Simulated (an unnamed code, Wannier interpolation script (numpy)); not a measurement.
# MnSe: Hall response at cheaper and tighter settings, part 2 of 2

Aim: repeat the whole chain for MnSe with tighter settings, and see what each step buys.

unnamed code; PBE with U = 4 eV on Mn, plane waves, spinors with spin–orbit coupling; Wannier interpolation.

So far. Step 5 (The state with spin–orbit coupling, the unnamed code): Against the run before, the free energy moves by -383 meV an atom.

The database entry behind the starting cell differs from later determinations by our own check (about 0.4 % short), so it need not match the best structure at ambient conditions.

## 8. SCF on spinors, the unnamed code

Level of this step: PBE+U plane-wave DFT on spinors with spin-orbit coupling, norm-conserving fully relativistic potentials (unnamed code).

The chain is run anew with the cutoff, the self-consistent mesh and the Wannier mesh raised together, so their effects aren't told apart.

Starting order: parallel moments, majority spin along (0.00, 0.00, 1.00).

Input file input.yaml:

```yaml
crystal:
  lattice:
    - [0.0, 2.72, 2.72]
    - [2.72, 0.0, 2.72]
    - [2.72, 2.72, 0.0]
  atoms:
    - { symbol: Mn, position: [0.0, 0.0, 0.0], spin: 4.5, spin_axis: [0.0, 0.0, 1.0] }
    - { symbol: Se, position: [0.5, 0.5, 0.5] }
kpoints:
  mp_grid: { grid: [9, 9, 9] }
  band_path:
    path:
      - [0.0, 0.0, 0.0]
      - [0.5, 0.0, 0.5]
      - [0.625, 0.25, 0.625]
      - [0.375, 0.375, 0.75]
      - [0.0, 0.0, 0.0]
      - [0.5, 0.5, 0.5]
    npoints: 15
scf:
  occupations: { method: fermi_dirac, width: 0.05 }
  n_extra_bands: 9
  max_iter: 120
hamiltonian:
  xc: pbe
  pseudopotentials: { kind: nc_fr }
  hubbard: { sites: [{ species: Mn, l: d, u_eff: 4.0 }] }
magnetization:
  noncollinear: true
  spin_orbit: true
basis:
  ecutwfc: 1310.0
output:
  write_bands: true
  eigenvalues: true
checkpoint:
  write: ck
```

Command:

```sh
$ dft run input.yaml --threads 2 --pin off --max-ram 5120MiB --backend cpu --events-out ev --progress --plain --runs-dir out
```

Numbers of over 12 decimals in the logs are rounded to 6 here.

The log of the run:

```text
[...]
Crystal: 2 atoms, lattice volume = 40.247 Å³
Basis set: ecut = 1310 eV, 4285 PW (Γ)
Bands: 40, of which v1, the nominal top of the filled ones, is band 31 counted from 1 (30 counted from 0)
Symmetry: 8 space group operations + 8 with time reversal
[...]
k-points: 75 of 729 (time reversal used)
Projection manifold: j_resolved (fully-relativistic pseudo-atomic orbitals)
[...]
k-point 1: bands = [... 27 lower, 10.0905, 10.1875, 10.4028, 10.5061, 13.4659, 13.4946, 13.5441, 13.5700, ... 5 higher]
  k-point 2: bands = [... 27 lower, 9.6327, 9.7581, 10.6562, 10.8001, 13.5980, 13.7414, 13.7608, 14.3522, ... 5 higher]
  k-point 74: bands = [... 27 lower, 8.0770, 8.2084, 8.7295, 8.7506, 12.2145, 12.6270, 13.4925, 13.7825, ... 5 higher]
Occupation matrices written to <dir>
[key lines of the parts left out:]
SCF converged after 11 iterations
Magnetization: |M| = 4.9989 μB,  M = (+0.0000, -0.0000, +4.9989) μB
Free energy (F): -6261.950349 eV
Fermi energy:    11.652659 eV
```

Elapsed: 2.1 min, on 2 threads of Arm Neoverse V1, shared host; peak memory 1.6 GiB; 4.1 min of CPU time.

This step gave:

```
Fermi energy                      : 11.65 eV
gap, the smaller of mesh and path : 0.2 eV
magnetization                     : 4.999 μB
```

The run ends ferromagnetic, in the typed pattern.

Against the run before, the free energy moves by -52 meV an atom.

## 9. Overlaps and projections

The Wannier step is made anew for this run.

Trial orbitals: Mn 4s, Mn 3d, Se 4s and Se 4p (20 spinor functions). The windows are counted from 11.58 eV, midway between the highest filled and the lowest empty state of the run before: outer to 10.3 eV above it, frozen to 1.7 eV.

input.yaml, the sections that differ from step 8:

```yaml
kpoints:
  mp_grid: { grid: [9, 9, 9] }
checkpoint:
  read: ck
  post_process_only: true
output:
  wannier:
    kmesh: [6, 6, 6]
    projections:
      - { species: Mn, l: s, shell: 4 }
      - { species: Mn, l: d, shell: 3 }
      - { species: Se, l: s, shell: 4 }
      - { species: Se, l: p, shell: 4 }
    seedname: w
    disentanglement:
      window: [-2.94, 21.92]
      frozen_window: [-2.94, 13.31]
      conv_tol: 1.0e-07
      mix: 0.5
    minimise: true
    conv_tol: 1.0e-05
    max_iter: 1500
    write_tb: true
    ahc: { kmesh: [18, 18, 18], sigma_tolerance_s_per_cm: 50.0 }
# crystal, scf, hamiltonian, magnetization, basis: as in step 8
```

The log of the run:

```text
[...]
Crystal: 2 atoms, lattice volume = 40.247 Å³
Basis set: ecut = 1310 eV, 4285 PW (Γ)
Bands: 40, of which v1, the nominal top of the filled ones, is band 31 counted from 1 (30 counted from 0)
Symmetry: 8 space group operations + 8 with time reversal
[...]
k-points: 75 of 729 (time reversal used)
Projection manifold: j_resolved (fully-relativistic pseudo-atomic orbitals)
[...]
k-point 0: bands = [... 27 lower, 10.4097, 10.4690, 10.5152, 10.5546, 12.5956, 13.2718, 13.2799, 13.4878, ... 5 higher]
  k-point 1: bands = [... 27 lower, 10.0905, 10.1875, 10.4028, 10.5061, 13.4659, 13.4946, 13.5441, 13.5700, ... 5 higher]
  k-point 2: bands = [... 27 lower, 9.6327, 9.7581, 10.6562, 10.8001, 13.5980, 13.7414, 13.7608, 14.3522, ... 5 higher]
  k-point 74: bands = [... 27 lower, 8.0770, 8.2084, 8.7295, 8.7506, 12.2145, 12.6270, 13.4925, 13.7825, ... 5 higher]
[...]
[key lines of the parts left out:]
Magnetization: |M| = 4.9989 μB,  M = (+0.0000, -0.0000, +4.9989) μB
Free energy (F): -6261.950349 eV
Fermi energy:    11.652659 eV
```

It took 3.1 min on 2 threads; peak memory 2.5 GiB.

Read from the output:

| Quantity | Value |
| --- | --- |
| gauge-invariant spread | 24.74 Å² |
| total spread | 28.15 Å² |
| line searches of the spread | 37 |
| subspace iterations | 42 |
| mean miss of frozen states between mesh points | 0.005392 eV |

The run warns that some states missed the solver's threshold; the test on the path below shows whether that reached the model.

## 10. Berry-phase sums

The script again builds its own model from the overlaps and sums it.

Input file berry.in:

```
seed = w
model = projections
fermi_energy = 11.57236
temperature = 100
threads = 2
moments = -0.000 -0.000 4.281  0.000 0.000 0.125
meshes = 24 24 24  54 54 54  78 78 78
reduce_mesh = true
outer_window = -2.94 21.85
frozen_window = -2.94 13.56
subspace_iterations = 15
spread_steps = 150
start = atomic
broadening = 0.05
plane = -0.0 -0.5 -0.5  0 1 0  0 0 1
plane_points = 61
tight_binding_limit = true
bands_file = bands.tsv
path = 0 0 0  0.5 0 0.5  0.625 0.25 0.625  0.375 0.375 0.75  0 0 0  0.5 0.5 0.5
check_window = 1.6
```

Command:

```sh
$ python berry.py berry.in
```

The log of the run:

```text
Wannier interpolation of Berry-phase quantities

 bands 48, functions 20, k-points 216 (6 6 6), neighbours 8
 states in the outer window: 22 to 29; frozen: 13 to 19
 subspace: Omega_I = 24.6079 A^2 after 15 iterations; least singular value of the projections 4.02e-01; spread descent 17 steps; share on the trial orbitals 0.9888
 total spread 29.9697 A^2
   n      centre (A)                     spread (A^2)
   1    0.0000    0.0000    0.0000     3.3379
   2    0.0000    0.0000    0.0000     3.8300
   3    0.0000    0.0000    0.0000     0.6057
   4    0.0000    0.0000    0.0000     0.7216
   5    0.0000    0.0000    0.0000     0.5857
   6    0.0000    0.0000    0.0000     1.0396
[...]
sums are averaged over 16 operations of the point group (8 with time reversal)

 bands on the path within 1.6 eV of the Fermi level: miss against the run's own, r.m.s. 24.5 meV, largest 118 meV (292 levels)
 model ready after 5 s

 anomalous Hall conductivity at the Fermi level (S/cm)
   mesh            T = 0: yz          zx          xy    |  T: yz          zx          xy       seconds   points summed
   24   24   24          0.0         0.0         0.0  |         0.0         0.0         0.0       5.9     13824
   54   54   54          0.0         0.0         0.0  |         0.0         0.0         0.0       7.1     16200
   78   78   78          0.0         0.0         0.0  |         0.0         0.0         0.0      17.8     42336
 mesh 24 24 24: spin Hall z:xy x:yz y:zx       0.2      -3.6      -3.7; orbital    -129.9    -129.2    -129.6; Nernst   0.000   0.000   0.000
 mesh 54 54 54: spin Hall z:xy x:yz y:zx       0.2      -3.6      -3.7; orbital    -129.9    -129.2    -129.6; Nernst   0.000   0.000   0.000
 mesh 78 78 78: spin Hall z:xy x:yz y:zx       0.2      -3.6      -3.7; orbital    -129.9    -129.2    -129.6; Nernst   0.000   0.000   0.000
 without the off-diagonal position elements, mesh 54 54 54, at T:         0.0         0.0         0.0
 largest part removed by the averaging on the shifted mesh 24 24 24 (noise of model and mesh): ahc 0, shc 0, ohc 0

 at the Fermi level, T = 100 K: states below 13.000, density of states 0.000 /eV a cell
[...]
plasma energies xx yy zz (eV):    0.000    0.000    0.000
 spin moment of the model (muB):    0.000    0.000    4.961
 orbital moment about the atoms (muB):   0.0000   0.0000   0.0094
 spin Hall conductivity ((hbar/e) S/cm); rows current, columns field
   x         0.0        0.0        0.0
             0.0        0.0       -3.6
             0.0        3.7        0.0
   y         0.0        0.0        3.6
             0.0        0.0        0.0
            -3.7        0.0        0.0
   z         0.0        0.2        0.0
            -0.2        0.0        0.0
             0.0        0.0        0.0
 orbital (atom-centred) Hall conductivity ((hbar/e) S/cm); rows current, columns field
   x         0.0        0.0        0.0
             0.0        0.0     -129.2
             0.0      129.6        0.0
   y         0.0        0.0      129.2
             0.0        0.0        0.0
          -129.6        0.0        0.0
   z         0.0     -129.9        0.0
           129.9        0.0        0.0
             0.0        0.0        0.0
[...]
curvature map on 61 x 61 points: largest |Omega| x y z (A^2)        0.3        0.4        2.7

 done after 43 s
```

Run time: 44 s. Hardware: 2 threads; peak memory 0.35 GiB.

The model follows the run's bands within 1.6 eV of the Fermi energy to 24 meV r.m.s. and 118 meV at worst, inside the 50 and 400 meV that were set as limits.

On the meshes from coarse to fine the Hall conductivity along the spin axis at 100 K reads 0, 0 and 0 S/cm. The value is small.

On the meshes from coarse to fine the spin Hall component z:xy at 100 K reads 0, 0 and 0 (hbar/e) S/cm. The value is small.

## 11. Results

```json
{
  "comparison": "none obtained"
}
```

**Reading.** Fewer than two runs gave values that stand (910 eV, SCF 6×6×6, Wannier 4×4×4: the model missed its limits and 1040 eV, SCF 7×7×7, Wannier 5×5×5: the model missed its limits), so the series gives no comparison.

[Logs and program files are shortened in this print: banners, set-up blocks, solver, clock and traceback lines can be left out without a mark of their own.]

[Logs are printed without paths, hosts, clocks, repeated set-up lines and the standing remarks that a program may print on its own settings, such as how far it seeks lower states.]

[Hosts, paths, dates, database ids (printed as entryN), source tags and the programs' standing remarks are cut or masked in the printed files.]

[Where a cell is said to come from a database of computed structures, the database is the Materials Project.]

[Lattice constants of own cells that a recipe calls measured were typed without a cited source.]
